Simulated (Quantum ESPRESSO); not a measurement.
# Band extrema and thermoelectric coefficients of LiF, part 3 of 5

How do electrons and holes move in LiF? Find the band edges, their curvature and the transport coefficients against doping.

Quantum ESPRESSO 7.5; DFT LDA, scalar-relativistic, plane waves, PseudoDojo stringent norm-conserving pseudopotentials.

So far, gap on the ground-state mesh (eV): step 2 (a first look on a coarse mesh) 7.63; step 3 (relaxation) 7.87. The relaxed cell has a = 3.029, c = 4.649 Å (conventional setting).

**4. Ground state**

The self-consistent density of the unstrained cell, on which its band runs build.

scf.in

```
&CONTROL
  calculation = 'scf'
  prefix      = 'x'
  outdir      = './tmp'
  pseudo_dir  = './pseudo'
  tprnfor     = .true.
  tstress     = .true.
/
&SYSTEM
  ibrav       = 0
  nat         = 4
  ntyp        = 2
  ecutwfc     = 96.0
  occupations = 'fixed'
  nbnd        = 12
/
&ELECTRONS
  conv_thr         = 1.0d-12
  mixing_beta      = 0.7
  electron_maxstep = 100
/
ATOMIC_SPECIES
 Li      6.9400  Li.upf
 F      18.9984  F.upf
CELL_PARAMETERS angstrom
     3.028926639    0.000000000    0.000000000
    -1.514463319    2.623127416    0.000000000
     0.000000000    0.000000000    4.648956486
ATOMIC_POSITIONS crystal
 Li     0.333333333   0.666666667   0.384222858
 Li     0.666666667   0.333333333   0.884222858
 F      0.333333333   0.666666667   0.990775142
 F      0.666666667   0.333333333   0.490775142
K_POINTS automatic
 9 9 4 0 0 0
```

The run is started by

```console
$ OMP_NUM_THREADS=1 mpirun -n 4 pw.x -nk 4 -in scf.in > scf.out
```

What it wrote:

```text
[banner, memory and clock lines left out]
Program PWSCF v.7.5

     Message from routine setup:
     using ibrav=0 with symmetry is DISCOURAGED, use correct ibrav instead

     G-vector sticks info

     bravais-lattice index     =            0
     lattice parameter (alat)  =       5.7238  a.u.
     unit-cell volume          =     249.2644 (a.u.)^3
     number of atoms/cell      =            4
     number of atomic types    =            2
     number of electrons       =        20.00
     number of Kohn-Sham states=           12
     kinetic-energy cutoff     =      96.0000  Ry
     charge density cutoff     =     384.0000  Ry
     scf convergence threshold =      1.0E-12
     mixing beta               =       0.7000
     number of iterations used =            8  plain     mixing
     Exchange-correlation= SLA  PW   NOGX NOGC
                           (   1   4   0   0   0   0   0)

     celldm(1)=   5.723842  celldm(2)=   0.000000  celldm(3)=   0.000000
     celldm(4)=   0.000000  celldm(5)=   0.000000  celldm(6)=   0.000000

     crystal axes: (cart. coord. in units of alat)
               a(1) = (   1.000000   0.000000   0.000000 )
               a(2) = (  -0.500000   0.866025   0.000000 )
               a(3) = (   0.000000   0.000000   1.534853 )

     reciprocal axes: (cart. coord. in units 2 pi/alat)
               b(1) = (  1.000000  0.577350 -0.000000 )
               b(2) = (  0.000000  1.154701  0.000000 )
               b(3) = (  0.000000 -0.000000  0.651528 )

     PseudoPot. # 1 for Li read from file:
     ./pseudo/Li.upf
     Pseudo is Norm-conserving, Zval =  3.0
     Using radial grid of 1944 points,  4 beta functions with:
                l(1) =   0
                l(2) =   0
                l(3) =   1
                l(4) =   1

     PseudoPot. # 2 for F  read from file:
     ./pseudo/F.upf
     Pseudo is Norm-conserving + core correction, Zval =  7.0
     Using radial grid of  824 points,  5 beta functions with:
                l(1) =   0
                l(2) =   0
                l(3) =   1
                l(4) =   1
                l(5) =   2

     atomic species   valence    mass     pseudopotential
     Li                3.00     6.94000     Li( 1.00)
     F                 7.00    18.99840     F ( 1.00)

     12 Sym. Ops. (no inversion) found ( 6 have fractional translation)

   Cartesian axes

     site n.     atom                  positions (alat units)
         1        Li     tau(   1) = (  -0.0000000   0.5773503   0.5897255  )
         2        Li     tau(   2) = (   0.5000000   0.2886751   1.3571519  )
         3        F      tau(   3) = (  -0.0000000   0.5773503   1.5206940  )
         4        F      tau(   4) = (   0.5000000   0.2886751   0.7532676  )

     number of k points=    36
                       cart. coord. in units 2pi/alat
        k(    1) = (   0.0000000   0.0000000   0.0000000), wk =   0.0061728
        k(    2) = (   0.0000000   0.0000000   0.1628821), wk =   0.0123457
        k(    3) = (   0.0000000   0.0000000  -0.3257641), wk =   0.0061728
        k(    4) = (   0.0000000   0.1283001   0.0000000), wk =   0.0370370
        k(    5) = (   0.0000000   0.1283001   0.1628821), wk =   0.0740741
        k(    6) = (   0.0000000   0.1283001  -0.3257641), wk =   0.0370370
        k(    7) = (   0.0000000   0.2566001   0.0000000), wk =   0.0370370
        k(    8) = (   0.0000000   0.2566001   0.1628821), wk =   0.0740741
        k(    9) = (   0.0000000   0.2566001  -0.3257641), wk =   0.0370370
        k(   10) = (   0.0000000   0.3849002   0.0000000), wk =   0.0370370
        k(   11) = (   0.0000000   0.3849002   0.1628821), wk =   0.0740741
        k(   12) = (   0.0000000   0.3849002  -0.3257641), wk =   0.0370370
        k(   13) = (   0.0000000   0.5132002   0.0000000), wk =   0.0370370
        k(   14) = (   0.0000000   0.5132002   0.1628821), wk =   0.0740741
        k(   15) = (   0.0000000   0.5132002  -0.3257641), wk =   0.0370370
        k(   16) = (   0.1111111   0.1924501   0.0000000), wk =   0.0370370
[...]
k(   29) = (   0.2222222   0.3849002   0.1628821), wk =   0.0740741
        k(   30) = (   0.2222222   0.3849002  -0.3257641), wk =   0.0370370
        k(   31) = (   0.2222222   0.5132002   0.0000000), wk =   0.0740741
        k(   32) = (   0.2222222   0.5132002   0.1628821), wk =   0.1481481
        k(   33) = (   0.2222222   0.5132002  -0.3257641), wk =   0.0740741
        k(   34) = (   0.3333333   0.5773503   0.0000000), wk =   0.0123457
        k(   35) = (   0.3333333   0.5773503   0.1628821), wk =   0.0246914
        k(   36) = (   0.3333333   0.5773503  -0.3257641), wk =   0.0123457

     Dense  grid:    31657 G-vectors     FFT dimensions: (  36,  36,  60)

     Initial potential from superposition of free atoms

     starting charge      19.9907, renormalised to      20.0000
     Starting wfcs are   12 randomized atomic wfcs

     per-process dynamical memory:    26.8 Mb

     Self-consistent Calculation

     iteration #  1     ecut=    96.00 Ry     beta= 0.70
     Davidson diagonalization with overlap
     ethr =  1.00E-02,  avg # of iterations =  4.9

     total energy              =    -127.57084252 Ry
     estimated scf accuracy    <       0.31777697 Ry

     iteration #  2     ecut=    96.00 Ry     beta= 0.70
     Davidson diagonalization with overlap
     ethr =  1.59E-03,  avg # of iterations =  2.2

     total energy              =    -127.66203805 Ry
     estimated scf accuracy    <       0.22046636 Ry

     iteration #  3     ecut=    96.00 Ry     beta= 0.70
     Davidson diagonalization with overlap
     ethr =  1.10E-03,  avg # of iterations =  2.1

     total energy              =    -127.70506927 Ry
     estimated scf accuracy    <       0.00147808 Ry

     iteration #  4     ecut=    96.00 Ry     beta= 0.70
     Davidson diagonalization with overlap
     ethr =  7.39E-06,  avg # of iterations =  2.8

     total energy              =    -127.70512602 Ry
     estimated scf accuracy    <       0.00033287 Ry

     iteration #  5     ecut=    96.00 Ry     beta= 0.70
     Davidson diagonalization with overlap
     ethr =  1.66E-06,  avg # of iterations =  2.2

     total energy              =    -127.70519498 Ry
     estimated scf accuracy    <       0.00000150 Ry

     iteration #  6     ecut=    96.00 Ry     beta= 0.70
     Davidson diagonalization with overlap
     ethr =  7.50E-09,  avg # of iterations =  1.4

     total energy              =    -127.70519506 Ry
     estimated scf accuracy    <       0.00000011 Ry

     iteration #  7     ecut=    96.00 Ry     beta= 0.70
     Davidson diagonalization with overlap
     ethr =  5.75E-10,  avg # of iterations =  2.0

     total energy              =    -127.70519509 Ry
     estimated scf accuracy    <       0.00000001 Ry

     iteration #  8     ecut=    96.00 Ry     beta= 0.70
     Davidson diagonalization with overlap
     ethr =  5.81E-11,  avg # of iterations =  2.0

     total energy              =    -127.70519509 Ry
     estimated scf accuracy    <          5.3E-10 Ry

     iteration #  9     ecut=    96.00 Ry     beta= 0.70
     Davidson diagonalization with overlap
     ethr =  2.63E-12,  avg # of iterations =  2.0

     End of self-consistent calculation

          k = 0.0000 0.0000 0.0000 (  3945 PWs)   bands (ev):

   -39.9153 -39.8464 -19.9193 -19.6177  -3.3184  -1.4238  -1.4238  -1.0323
    -1.0323  -0.7883   7.0847  11.4986

          k = 0.0000 0.0000 0.1629 (  3951 PWs)   bands (ev):

   -39.9052 -39.8565 -19.8798 -19.6670  -2.9736  -1.3669  -1.3669  -1.1934
    -1.0900  -1.0900   7.5743  10.4873

          k = 0.0000 0.0000-0.3258 (  3940 PWs)   bands (ev):

   -39.8808 -39.8808 -19.7783 -19.7783  -2.1121  -2.1121  -1.2288  -1.2288
    -1.2288  -1.2288   8.8499   8.8499

          k = 0.0000 0.1283 0.0000 (  3963 PWs)   bands (ev):

   -39.9094 -39.8443 -19.9030 -19.6172  -3.2486  -1.5597  -1.5070  -1.2153
    -1.0534  -0.8312   7.3782  11.6486

          k = 0.0000 0.1283 0.1629 (  3951 PWs)   bands (ev):

   -39.8998 -39.8538 -19.8656 -19.6639  -2.9293  -1.5090  -1.4417  -1.3990
    -1.1210  -1.0480   7.8103  10.5984

          k = 0.0000 0.1283-0.3258 (  3934 PWs)   bands (ev):

   -39.8767 -39.8767 -19.7694 -19.7694  -2.1536  -2.1536  -1.3041  -1.3041
    -1.2825  -1.2825   8.9928   8.9928

          k = 0.0000 0.2566 0.0000 (  3947 PWs)   bands (ev):

   -39.8938 -39.8393 -19.8584 -19.6183  -3.0692  -1.9503  -1.6982  -1.5661
    -1.1204  -0.9588   8.1514  11.9772

          k = 0.0000 0.2566 0.1629 (  3951 PWs)   bands (ev):

   -39.8858 -39.8473 -19.8272 -19.6577  -2.8362  -1.9393  -1.6529  -1.6166
    -1.2081  -1.0854   8.4450  10.8558

          k = 0.0000 0.2566-0.3258 (  3948 PWs)   bands (ev):

   -39.8665 -39.8665 -19.7465 -19.7465  -2.3220  -2.3220  -1.4208  -1.4208
    -1.4154  -1.4154   9.3778   9.3778

          k = 0.0000 0.3849 0.0000 (  3960 PWs)   bands (ev):

   -39.8746 -39.8353 -19.7982 -19.6275  -2.9553  -2.2715  -1.8950  -1.8690
    -1.2080  -1.1633   9.1752  12.1771

          k = 0.0000 0.3849 0.1629 (  3955 PWs)   bands (ev):

   -39.8688 -39.8410 -19.7766 -19.6560  -2.8625  -2.2951  -1.8326  -1.7993
    -1.3138  -1.1881   9.2993  11.0705

          k = 0.0000 0.3849-0.3258 (  3948 PWs)   bands (ev):

   -39.8548 -39.8548 -19.7197 -19.7197  -2.5976  -2.5976  -1.5616  -1.5616
    -1.4516  -1.4516   9.8765   9.8765

          k = 0.0000 0.5132 0.0000 (  3960 PWs)   bands (ev):

   -39.8598 -39.8348 -19.7456 -19.6460  -3.0886  -2.2035  -2.0152  -2.0147
    -1.3862  -1.2682  10.1553  11.7033

          k = 0.0000 0.5132 0.1629 (  3956 PWs)   bands (ev):

   -39.8560 -39.8384 -19.7340 -19.6636  -3.0313  -2.4303  -1.9119  -1.8161
    -1.3842  -1.3084  10.1235  10.9608

          k = 0.0000 0.5132-0.3258 (  3952 PWs)   bands (ev):

   -39.8472 -39.8472 -19.7018 -19.7018  -2.8016  -2.8016  -1.6544  -1.6544
    -1.4378  -1.4378  10.2657  10.2657

          k = 0.1111 0.1925 0.0000 (  3951 PWs)   bands (ev):

   -39.8986 -39.8407 -19.8725 -19.6174  -3.1191  -1.8428  -1.6940  -1.3669
    -1.1469  -0.9160   7.9138  11.8828

          k = 0.1111 0.1925 0.1629 (  3937 PWs)   bands (ev):

[...]
k = 0.1111 0.1925-0.3258 (  3940 PWs)   bands (ev):

[...]
k = 0.1111 0.3208 0.0000 (  3954 PWs)   bands (ev):

[...]
k = 0.1111 0.3208 0.1629 (  3955 PWs)   bands (ev):

[...]
k = 0.1111 0.3208-0.3258 (  3954 PWs)   bands (ev):

[...]
k = 0.1111 0.4491 0.0000 (  3956 PWs)   bands (ev):

[...]
k = 0.1111 0.4491 0.1629 (  3966 PWs)   bands (ev):

[...]
k = 0.1111 0.4491-0.3258 (  3962 PWs)   bands (ev):

[...]
k = 0.1111 0.5774 0.0000 (  3969 PWs)   bands (ev):

[...]
k = 0.1111 0.5774 0.1629 (  3969 PWs)   bands (ev):

[...]
k = 0.1111 0.5774-0.3258 (  3972 PWs)   bands (ev):

[...]
k = 0.2222 0.3849 0.0000 (  3979 PWs)   bands (ev):

[...]
k = 0.2222 0.3849 0.1629 (  3981 PWs)   bands (ev):

   -39.8605 -39.8389 -19.7510 -19.6568  -2.7391  -2.6426  -1.8553  -1.8320
    -1.5022  -1.1697   9.9039  11.3994

          k = 0.2222 0.3849-0.3258 (  3956 PWs)   bands (ev):

   -39.8497 -39.8497 -19.7071 -19.7071  -2.6040  -2.6040  -1.9559  -1.9559
    -1.2717  -1.2717  10.3689  10.3689

          k = 0.2222 0.5132 0.0000 (  3964 PWs)   bands (ev):

   -39.8517 -39.8363 -19.7190 -19.6549  -3.1327  -2.3991  -2.0230  -1.7753
    -1.5931  -1.3801  10.7578  12.2693

          k = 0.2222 0.5132 0.1629 (  3970 PWs)   bands (ev):

   -39.8493 -39.8385 -19.7125 -19.6672  -3.0005  -2.4490  -2.1662  -1.8851
    -1.4645  -1.2526  10.7972  11.6858

          k = 0.2222 0.5132-0.3258 (  3980 PWs)   bands (ev):

   -39.8438 -39.8438 -19.6927 -19.6927  -2.6905  -2.6905  -2.1375  -2.1375
    -1.2372  -1.2372  11.0289  11.0289

          k = 0.3333 0.5774 0.0000 (  3957 PWs)   bands (ev):

   -39.8420 -39.8420 -19.6818 -19.6818  -3.2249  -2.1499  -2.1499  -1.9591
    -1.4995  -1.4995  11.1975  12.5379

          k = 0.3333 0.5774 0.1629 (  3969 PWs)   bands (ev):

   -39.8419 -39.8419 -19.6846 -19.6846  -3.0584  -2.2466  -2.2466  -2.1662
    -1.3408  -1.3408  11.3235  12.2076

          k = 0.3333 0.5774-0.3258 (  3978 PWs)   bands (ev):

   -39.8418 -39.8418 -19.6874 -19.6874  -2.6323  -2.6323  -2.3172  -2.3172
    -1.2068  -1.2068  11.6851  11.6851

     highest occupied, lowest unoccupied level (ev):    -0.7883    7.0847

!    total energy              =    -127.70519509 Ry
     estimated scf accuracy    <          6.3E-13 Ry

     The total energy is the sum of the following terms:
     one-electron contribution =     -61.91705853 Ry
     hartree contribution      =      38.15404097 Ry
     xc contribution           =     -28.47739280 Ry
     ewald contribution        =     -75.46478473 Ry

     convergence has been achieved in   9 iterations

     Forces acting on atoms (cartesian axes, Ry/au):

     atom    1 type  1   force =     0.00000000    0.00000000    0.00000366
     atom    2 type  1   force =    -0.00000000   -0.00000000    0.00000366
     atom    3 type  2   force =     0.00000000    0.00000000   -0.00000366
     atom    4 type  2   force =     0.00000000   -0.00000000   -0.00000366

     Total force =     0.000007     Total SCF correction =     0.000000

     Computing stress (Cartesian axis) and pressure

          total   stress  (Ry/bohr**3)                   (kbar)     P=       -0.19
  -0.00000115   0.00000000   0.00000000           -0.17        0.00        0.00
   0.00000000  -0.00000115   0.00000000            0.00       -0.17        0.00
   0.00000000   0.00000000  -0.00000148            0.00        0.00       -0.22

     XML data file, charge density, pseudopotentials, collected wavefunctions
```

The job ended after 7.2 s (4 MPI ranks of Arm Neoverse V1, shared host; peak memory 0.08 GiB).

At this level the gap is 7.87 eV on the k-mesh of the self-consistent run, which can miss the band edges.

(Part 3 of 5 ends here.)

[Launcher and loader lines and one remark on files are left out of these logs.]

[Logs are printed without paths, hosts, clocks, repeated set-up lines and the standing remarks that a program may print on its own settings, such as how far it seeks lower states.]

[Hosts, paths, dates, database ids (printed as entryN), source tags and the programs' standing remarks are cut or masked in the printed files.]
